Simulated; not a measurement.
Planning a GW calculation on LaBiS2O (P4/nmm).

```xyz
10
Lattice="4.0555 0.0000 0.0000 0.0000 4.0555 0.0000 0.0000 0.0000 14.1733" Properties=species:S:1:pos:R:3 pbc="T T T"
La    2.0277    0.0000    8.3302
La    0.0000    2.0277    5.8430
Bi    0.0000    2.0277   12.2992
Bi    2.0277    0.0000    1.8741
S     2.0277    0.0000   12.6145
S     0.0000    2.0277    1.5588
S     0.0000    2.0277    9.7824
S     2.0277    0.0000    4.3909
O     0.0000    0.0000    7.0866
O     2.0277    2.0277    7.0866
```

The cell and positions are those that the Materials Project relaxed with its own functionals (PBE, PBE+U or r2SCAN), kept fixed. Spin-orbit coupling is left out unless a run names it. PAW set soft_2, made with PBE.

Runs so far (start LDA, default PAW files, 4×4×2 mesh). Times are wall times on 1 × NVIDIA H100 80GB HBM3 (shared by 6 runs) with 3 threads of AMD EPYC 7R13 (Zen 3), shared host, good to a factor of about two.

```csv
bands summed,cutoff (eV),gap on the mesh (eV),time
220,48,1.031,19 s
541,96,1.133,41 s
```

Q: What should the next rung give, with 1115 bands and screening to 160 eV, and where is the limit?

The error falls about as one over the bands when the cutoff rises with them. A line through the two highest rungs given predicts 1.169 eV; the run gave 1.228 eV, a miss of 0.059 eV, so the law fails here: the steps don't follow it yet. The two highest rungs put the limit near 1.318 eV, the pair below near 1.202 eV; neither can be trusted until a further rung is run.

Gaps are over the mesh's points; an edge off the mesh would be missed. Limits: not at the basis limit; f levels unsure; no spin-orbit coupling; coarse k mesh.

[Paths, hosts, dates, memory and timing lines, banners, echoed tables and standing remarks are left out of the program output.]

[Logs are printed without paths, hosts, clocks, repeated set-up lines and the standing remarks that a program may print on its own settings, such as how far it seeks lower states.]

[Runs of the session that timed out or met a known fault of the program may be left out.]

[Cells called generated may have been cut or substituted from an entry of the Crystallography Open Database or the Materials Project.]

[Hosts, paths, dates, database ids (printed as entryN), source tags and the programs' standing remarks are cut or masked in the printed files.]
